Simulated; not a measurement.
# Angle-resolved view of monolayer Zn2In2S5, part 4 of 4

How far below the vacuum do the levels of monolayer Zn2In2S5 lie, and where along the normal do they sit?

DFT, r2SCAN, plane-wave PAW, default files, scalar-relativistic (the session's first sound run).

So far, work function, upper face (eV): step 3 (relaxing the atoms) 3.39.

## (4) Bands by layer (continued)

Sums over each group's atoms; left-over states aren't shared out by site. Site centres, by row:

```csv
group,element,shell,occupied states,centre of occupied part (eV),centre up to the window's top (eV)
layer 1,S,3s,1.687,-14.55,-12.63
layer 1,S,3p,4.622,-5.696,-4.488
layer 2,In,5s,1.006,-8.894,-4.4
layer 2,In,5p,1.494,-8.98,-1.821
layer 2,In,4d,9.985,-17.24,-17.22
layer 3,S,3s,1.778,-14.57,-13.25
layer 3,S,3p,5.021,-5.511,-4.676
middle,S,3s,1.724,-12.58,-11.83
middle,S,3p,4.905,-3.487,-2.987
other layers,Zn,4s,1.444,-7.42,-3.764
other layers,Zn,3d,19.92,-6.91,-6.896
other layers,In,5s,0.9078,-7.085,-2.315
other layers,In,5p,1.538,-7.158,-6.063
other layers,In,4d,9.993,-14.88,-14.88
other layers,S,3s,3.545,-11.54,-11.36
other layers,S,3p,9.76,-2.396,-2.107
```

The spectra weight each projected shell by its atomic cross section (Dirac–Hartree–Slater) and angular factor, for unpolarised light with the analyser at 45° from the beam. Broadening, on top of any smearing of the DOS itself: a Gaussian of 0.15 eV and a Lorentzian of 0.2 eV plus 0.03 times the binding energy (full widths), Fermi edge at 77 K. Each atom is damped by exp[−depth/(λ cos θ)], θ = 30° from the normal, λ from the universal curve. Curves are cut 10 eV under the photon energy, above any shell that the free atom's threshold puts out of reach, or at the lower edge of the window: 11.2 eV at 21.2 eV, 19.8 eV at 150 eV, 19.8 eV at 1253.6 eV, 19.8 eV at 1486.7 eV and 19.8 eV at 8047.8 eV. A star in tables and legends marks shells that hold the states left over by the projection (0.6 % of the filled ones), a stand-in for orbitals that the files don't project on. Dipole terms alone, which is rough above 3 keV; no background, satellites or final-state effects.

How the area divides among the shells (%):

```csv
shell,21.2 eV,150 eV,1253.6 eV,1486.7 eV,8047.8 eV
S 3s,0.0,4.8,6.6,7.3,21.5
S 3p,74.4,15.3,6.3,6.1,4.3
In 5s,0.1,0.3,0.8,0.9,6.3
In 5p,2.4,0.2,0.6,0.7,2.8
In 4d,0.0,11.0,63.4,64.7,56.3
Zn 4s,0.0,0.1,0.4,0.4,2.5
Zn 3d,22.9,68.2,21.9,19.8,6.1
```

Cross sections used, in Mb an electron:

```csv
shell,21.2 eV,150 eV,1253.6 eV,1486.7 eV,8047.8 eV
S 3s,-,0.067,0.0014,9.8e-4,1.5e-5
S 3p,1.1,0.071,4.3e-4,2.5e-4,8.4e-7
In 5s,0.0079,0.016,6.7e-4,5.0e-4,1.9e-5
In 5p,0.37,0.0050,3.3e-4,2.4e-4,4.9e-6
In 4d,-,0.037,0.0048,0.0031,1.4e-5
Zn 4s,0.018,0.016,5.5e-4,4.0e-4,1.1e-5
Zn 3d,0.39,0.51,0.0020,0.0011,1.5e-6
```

Regions along c: top from 17.8 to 23.9 Å, middle from 12.7 to 14.8 Å, bottom from 3.5 to 9.6 Å.

States with weight above 0.08 nearest the zero at K of the zone, within the window kept, -8.0 to 4.2 eV (levels that the program groups as degenerate share a row):

```csv
E (eV),"weight, total","weight, top","weight, middle","weight, bottom"
-3.43,1.00,0.01,0.44,0.40
-3.41,1.00,0.01,0.51,0.02
-2.84,1.00,0.01,0.12,0.65
-2.21,1.00,0.01,0.16,0.35
-1.57,1.00,0.01,0.25,0.22
-0.09,1.00,0.00,0.01,0.96
0.96,1.00,0.73,0.02,0.00
1.17,1.00,0.74,0.03,0.00
2.75,1.00,0.10,0.31,0.03
2.77,1.00,0.45,0.08,0.00
```

States with weight above 0.08 nearest the zero at Γ of the zone, within the window kept, -8.0 to 4.2 eV (levels that the program groups as degenerate share a row):

```csv
E (eV),"weight, total","weight, top","weight, middle","weight, bottom"
-3.26,2.00,0.17,0.04,0.00
-2.86,1.00,0.11,0.20,0.27
-1.59,2.00,0.00,1.27,0.01
-1.27,2.00,0.00,0.49,0.04
-0.91,1.00,0.44,0.03,0.34
-0.48,1.00,0.38,0.06,0.35
0.31,2.00,0.00,0.00,1.98
0.94,1.00,0.20,0.04,0.03
2.36,1.00,0.02,0.24,0.11
3.06,1.00,0.60,0.03,0.00
```

States with weight above 0.08 nearest the zero at M of the zone, within the window kept, -8.0 to 4.2 eV (levels that the program groups as degenerate share a row):

```csv
E (eV),"weight, total","weight, top","weight, middle","weight, bottom"
-2.99,1.00,0.00,0.36,0.01
-1.97,1.00,0.01,0.15,0.27
-1.41,1.00,0.00,0.38,0.30
-0.99,1.00,0.00,0.12,0.70
-0.15,1.00,0.01,0.01,0.90
0.13,1.00,0.79,0.02,0.01
0.61,1.00,0.68,0.04,0.01
1.77,1.00,0.11,0.24,0.03
2.28,1.00,0.13,0.11,0.01
3.12,1.00,0.40,0.11,0.02
```

The largest force component on a free atom is 0.074 eV/Å. The relaxation held a dispersion term that this run leaves out, so the two needn't agree; the term doesn't enter the levels. The work function differs by 0.08 eV from that of the relaxation's coarser mesh, a measure of the mesh error. At the Fermi level the DOS is 3.82 states/eV a cell, and on the broadened curves S 3p holds 82 % of the total there.

## (5) With spin–orbit coupling

This step: DFT, r2SCAN, plane-wave PAW, default files, with spin-orbit coupling.

Spin–orbit coupling splits and shifts levels of heavy atoms, so the bands are solved again with spinors.

Input file input.yaml:

```yaml
crystal:
  lattice:
    - [3.8500000002, 0.0, 0.0]
    - [-1.9250000001, 3.3341978048, 0.0]
    - [0.0, 0.0, 27.4312066666]
  atoms:
    - { symbol: S, position: [0.0, 0.0, 0.7385726715] }
    - { symbol: In, position: [0.3333333333, 0.6666666667, 0.6973243116] }
    - { symbol: S, position: [0.3333333333, 0.6666666667, 0.6081096742] }
    - { symbol: Zn, position: [0.0, 0.0, 0.5743150377] }
    - { symbol: S, position: [0.0, 0.0, 0.4945837192] }
    - { symbol: In, position: [0.6666666667, 0.3333333333, 0.438029567] }
    - { symbol: S, position: [0.3333333333, 0.6666666667, 0.3923994284] }
    - { symbol: Zn, position: [0.3333333333, 0.6666666667, 0.2964751017] }
    - { symbol: S, position: [0.6666666667, 0.3333333333, 0.2793071587] }
kpoints:
  mp_grid: { grid: [12, 12, 1] }
  band_path:
    path:
      - [0.3333333333333, 0.3333333333333, 0.0]
      - [0.0, 0.0, 0.0]
      - [0.5, 0.0, 0.0]
      - [0.3333333333333, 0.3333333333333, 0.0]
    npoints: 20
scf:
  occupations: { method: fermi_dirac, width: 0.02 }
  n_extra_bands: 18
hamiltonian:
  xc: r2scan
  pseudopotentials: { kind: paw_fr }
output:
  forces: true
  write_potential: true
  volumetric_format: []
  fatbands: true
efield:
  axis: 3
  dipole_correction: true
magnetization:
  noncollinear: true
  spin_orbit: true
```

Launch:

```
> dft run input.yaml --threads 4 --pin off --max-ram 8192MiB --backend cpu --events-out ev --progress --plain --runs-dir out
```

Numbers of over 12 decimals in the logs are rounded to 6 here.

Output:

```text
[...]
non-collinear run that drives no moment, with spin-orbit: no starting moment large enough to seed its density (crystal.atoms[].spin), no starting occupations that ask for one, no magnetisation constraint and no magnetic field, so the semilocal B_xc is pinned to zero
Crystal: 9 atoms, lattice volume = 352.125 Å³
Basis set: ecut = 500 eV, 8807 PW (Γ), exchange–correlation on 120×120×864 points (64 copies of the dense FFT grid, shifted against one another)
Bands: 98, of which v1, the nominal top of the filled ones, is band 80 counted from 1 (79 counted from 0)
Symmetry: 6 space group operations + 6 with time reversal
[...]
k-points: 19 of 144 (time reversal used)
Projection manifold: j_resolved (fully-relativistic pseudo-atomic orbitals)
[...]
SCF iter   1: F=—  HF=-22387.385747 eV  |F-HF|=—  |Δ(HF+E_count)|=         —  Δρ=3.30e-2  dr2=1.01e1  dr2_τ=3.94e-2  dr2_m=0.00e0 (ungated)  ethr=3.10e-3  |M|=0.00e0 ∫|m|=0.00e0 μB  |m|>n=0.0e0 m-floor=0.0e0 τ_xc=0.0e0  β_m=0.30  p=-0.000 e·Å  D=-1.62e-7 V/Å  ΔV_dip=0.00 eV  dr2_dipole=2.82e0  V_vac-E_F(+/−)=6.07/6.07 eV  ⟨swp⟩=8.4  Hψ=10062  notcnv=0  defer=56
[...]
spin=Noncollinear: Resta preconditioning applied to the charge; magnetization (m_x, m_y, m_z) channels mix plain (no charge-response kernel on spin).
SCF iter   2: F=—  HF=-22386.225569 eV  |F-HF|=—  |Δ(HF+E_count)|=    1.16e0  Δρ=2.82e-2  dr2=5.71e1  dr2_τ=3.42e-2  dr2_m=0.00e0 (ungated)  ethr=3.10e-3  |M|=0.00e0 ∫|m|=0.00e0 μB  |m|>n=0.0e0 m-floor=0.0e0 τ_xc=0.0e0  β_m=0.30  p=0.341 e·Å  D=1.75e-1 V/Å  ΔV_dip=-4.81 eV  dr2_dipole=4.86e1  V_vac-E_F(+/−)=3.05/7.86 eV  ⟨swp⟩=3.1  Hψ=3113  notcnv=0  defer=262  κ⁻¹=1.0e0(r=1)
[...]
SCF iter  19: F=-22385.434174 eV  HF=-22385.434175 eV  |F-HF|=1.75e-7  |Δ(HF+E_count)|=   1.16e-9  Δρ=1.03e-6  dr2=9.50e-8  dr2_τ=5.20e-11  dr2_m=0.00e0 (ungated)  ethr=1.25e-10  |M|=0.00e0 ∫|m|=0.00e0 μB  |m|>n=0.0e0 m-floor=0.0e0 τ_xc=0.0e0  p=0.267 e·Å  D=1.37e-1 V/Å  ΔV_dip=-3.77 eV  dr2_dipole=8.13e-8  V_vac-E_F(+/−)=3.47/7.24 eV  ⟨swp⟩=8.6  Hψ=12447  notcnv=0
SCF 1 converged in 19 iterations: F = -22385.434174 eV  dr2 = 9.50e-8
[...]
SCF converged after 19 iterations
Stability not checked: this state was not tested for a lower state beside it, because the mixer in use, unlike msr1, does not test its closes by its own steps (another_mixer; see scf.mixing.algorithm and scf.lower_state_search)
Magnetization: |M| = 0.0000 μB,  M = (+0.0000, +0.0000, +0.0000) μB
Absolute magnetization: 0.0000 μB (∫|m|)
  site 0: m = (+0.0000, +0.0000, +0.0000) μB, |m| = 0.0000 μB  (R = 1.03 Å)
  site 1: m = (+0.0000, +0.0000, +0.0000) μB, |m| = 0.0000 μB  (R = 1.01 Å)
  site 2: m = (+0.0000, +0.0000, +0.0000) μB, |m| = 0.0000 μB  (R = 0.99 Å)
  site 3: m = (+0.0000, +0.0000, +0.0000) μB, |m| = 0.0000 μB  (R = 0.90 Å)
  site 4: m = (+0.0000, +0.0000, +0.0000) μB, |m| = 0.0000 μB  (R = 0.90 Å)
  site 5: m = (+0.0000, +0.0000, +0.0000) μB, |m| = 0.0000 μB  (R = 1.05 Å)
  site 6: m = (+0.0000, +0.0000, +0.0000) μB, |m| = 0.0000 μB  (R = 1.05 Å)
  site 7: m = (+0.0000, +0.0000, +0.0000) μB, |m| = 0.0000 μB  (R = 0.94 Å)
  site 8: m = (+0.0000, +0.0000, +0.0000) μB, |m| = 0.0000 μB  (R = 0.94 Å)
Free energy (F): -22385.434174 eV
[...]
Internal energy: -22385.431613 eV  (E = F + TS)
E sigma→0 (E₀):  -22385.432894 eV
Entropy (-TS):   -0.002561 eV (-0.285 meV/atom)
Fermi energy:    1.681500 eV
Dipole field:    D = 0.137707 V/Å  (p = 0.267972 e·Å, saw-weighted, corrected)
Work function:   Φ+ = 3.4622 eV   Φ− = 7.2396 eV
[...]
--- Forces (eV/Å), atoms counted from 1 ---
  atom   1  S      0.00000000    -0.00000000     0.00239130
  atom   2  In     0.00000000     0.00000000     0.07331557
  atom   3  S      0.00000000     0.00000000    -0.00862710
  atom   4  Zn     0.00000000    -0.00000000     0.03515817
  atom   5  S      0.00000000     0.00000000    -0.02942417
  atom   6  In     0.00000000     0.00000000     0.00519610
  atom   7  S      0.00000000    -0.00000000    -0.01085490
  atom   8  Zn     0.00000000    -0.00000000    -0.01477147
  atom   9  S      0.00000000     0.00000000    -0.05237317
  max |Σ_I F_I| component: 1.03e-5 eV/Å
--- Band table (eV; the first three rows and the last of 19) ---
  k-point 0: bands = [... 76 lower, 1.2028, 1.2028, 1.9806, 1.9806, 2.0054, 2.0054, 2.6157, 2.6157, ... 14 higher]
  k-point 1: bands = [... 76 lower, 1.3612, 1.3687, 1.5780, 1.5848, 1.8812, 1.8846, 2.9399, 2.9538, ... 14 higher]
  k-point 2: bands = [... 76 lower, 1.2788, 1.2912, 1.5982, 1.6040, 1.7659, 1.7772, 3.4575, 3.4605, ... 14 higher]
  k-point 18: bands = [... 76 lower, 0.1029, 0.1095, 1.5913, 1.5978, 2.6275, 2.6477, 2.8177, 2.8872, ... 14 higher]
```

Run time: 10 min. Hardware: 4 threads of Arm Neoverse V2, shared host; peak memory 4.6 GiB; 40 min of CPU time.

This step gave:

```yaml
free_energy: -22385.4342 eV
energy_at_zero_smearing: -22385.4329 eV
smearing_term_ts: 0.002561 eV
fermi_energy: 1.681 eV
work_function_upper_face: 3.466 eV
work_function_lower_face: 7.236 eV
```

Electronic bands along the path, in eV, zero at the Fermi level; # counts the bands kept:

```csv
point,#17,#18,#19,#20,#21,#22,#23,#24
K,-1.58,-1.57,-0.09,-0.08,0.95,0.97,1.14,1.21
halfway,-0.94,-0.92,-0.20,-0.19,0.62,0.64,1.80,1.85
Γ,-0.48,-0.48,0.30,0.30,0.32,0.32,0.93,0.93
halfway,-0.43,-0.42,-0.29,-0.28,0.33,0.35,1.40,1.43
M,-0.99,-0.99,-0.15,-0.15,0.13,0.13,0.61,0.61
halfway,-1.60,-1.60,-0.10,-0.10,0.62,0.64,1.12,1.14
K,-1.58,-1.57,-0.09,-0.08,0.95,0.97,1.14,1.21
```

The two runs compared:

```csv
quantity,this run,base run,difference
"work function, upper face (eV)",3.466,3.4683,-0.00230
"work function, lower face (eV)",7.2355,7.2368,-0.00130
```

Of the bands kept, 2 cross the Fermi level on this path (spinor bands, one electron each).

## (6) What came out

```yaml
work_function: 3.47 eV (other face 7.24 eV)
```

In words: The Fermi level of monolayer Zn2In2S5 lies 3.47 eV (other face 7.24 eV) below the vacuum. At 21.2 eV the valence spectrum has its highest listed peaks within 10.8 eV at 1.6 eV (S 3p), 2.9 eV (S 3p), 4.5 eV (S 3p), 5.7 eV (S 3p) and 8.4 eV (Zn 3d). At 1486.7 eV the valence spectrum has its highest listed peaks within 13 eV at 5.7 eV (Zn 3d) and 8.3 eV (Zn 3d), and the deeper In 4d line at 17.4 eV is higher still (without the spin–orbit splitting that a measurement shows). The shell named is the one with most of the intensity, cross sections included, not always the one with most states there. In the main run, from 1486.7 eV towards hard X-rays the S 3s share grows by 14 points, as its cross section falls more slowly with photon energy than those of the shells it gains on. With spin-orbit coupling on, the work function stays within 0.02 eV. The in-plane lattice is the parent's, not this functional's own. Semilocal functionals put filled localised shells such as In 4d too near the top of the filled states. Small or evenly spaced maxima in the DOS and spectra can be ripples of the k-mesh.

[Logs are printed without paths, hosts, clocks, repeated set-up lines and the standing remarks that a program may print on its own settings, such as how far it seeks lower states.]

[Hosts, paths, dates, database ids (printed as entryN), source tags and the programs' standing remarks are cut or masked in the printed files.]

[Maps of the electrostatic potential energy from the program leave out the sawtooth potential of an applied field or a dipole correction, so their vacuum need not be flat; work functions include it.]
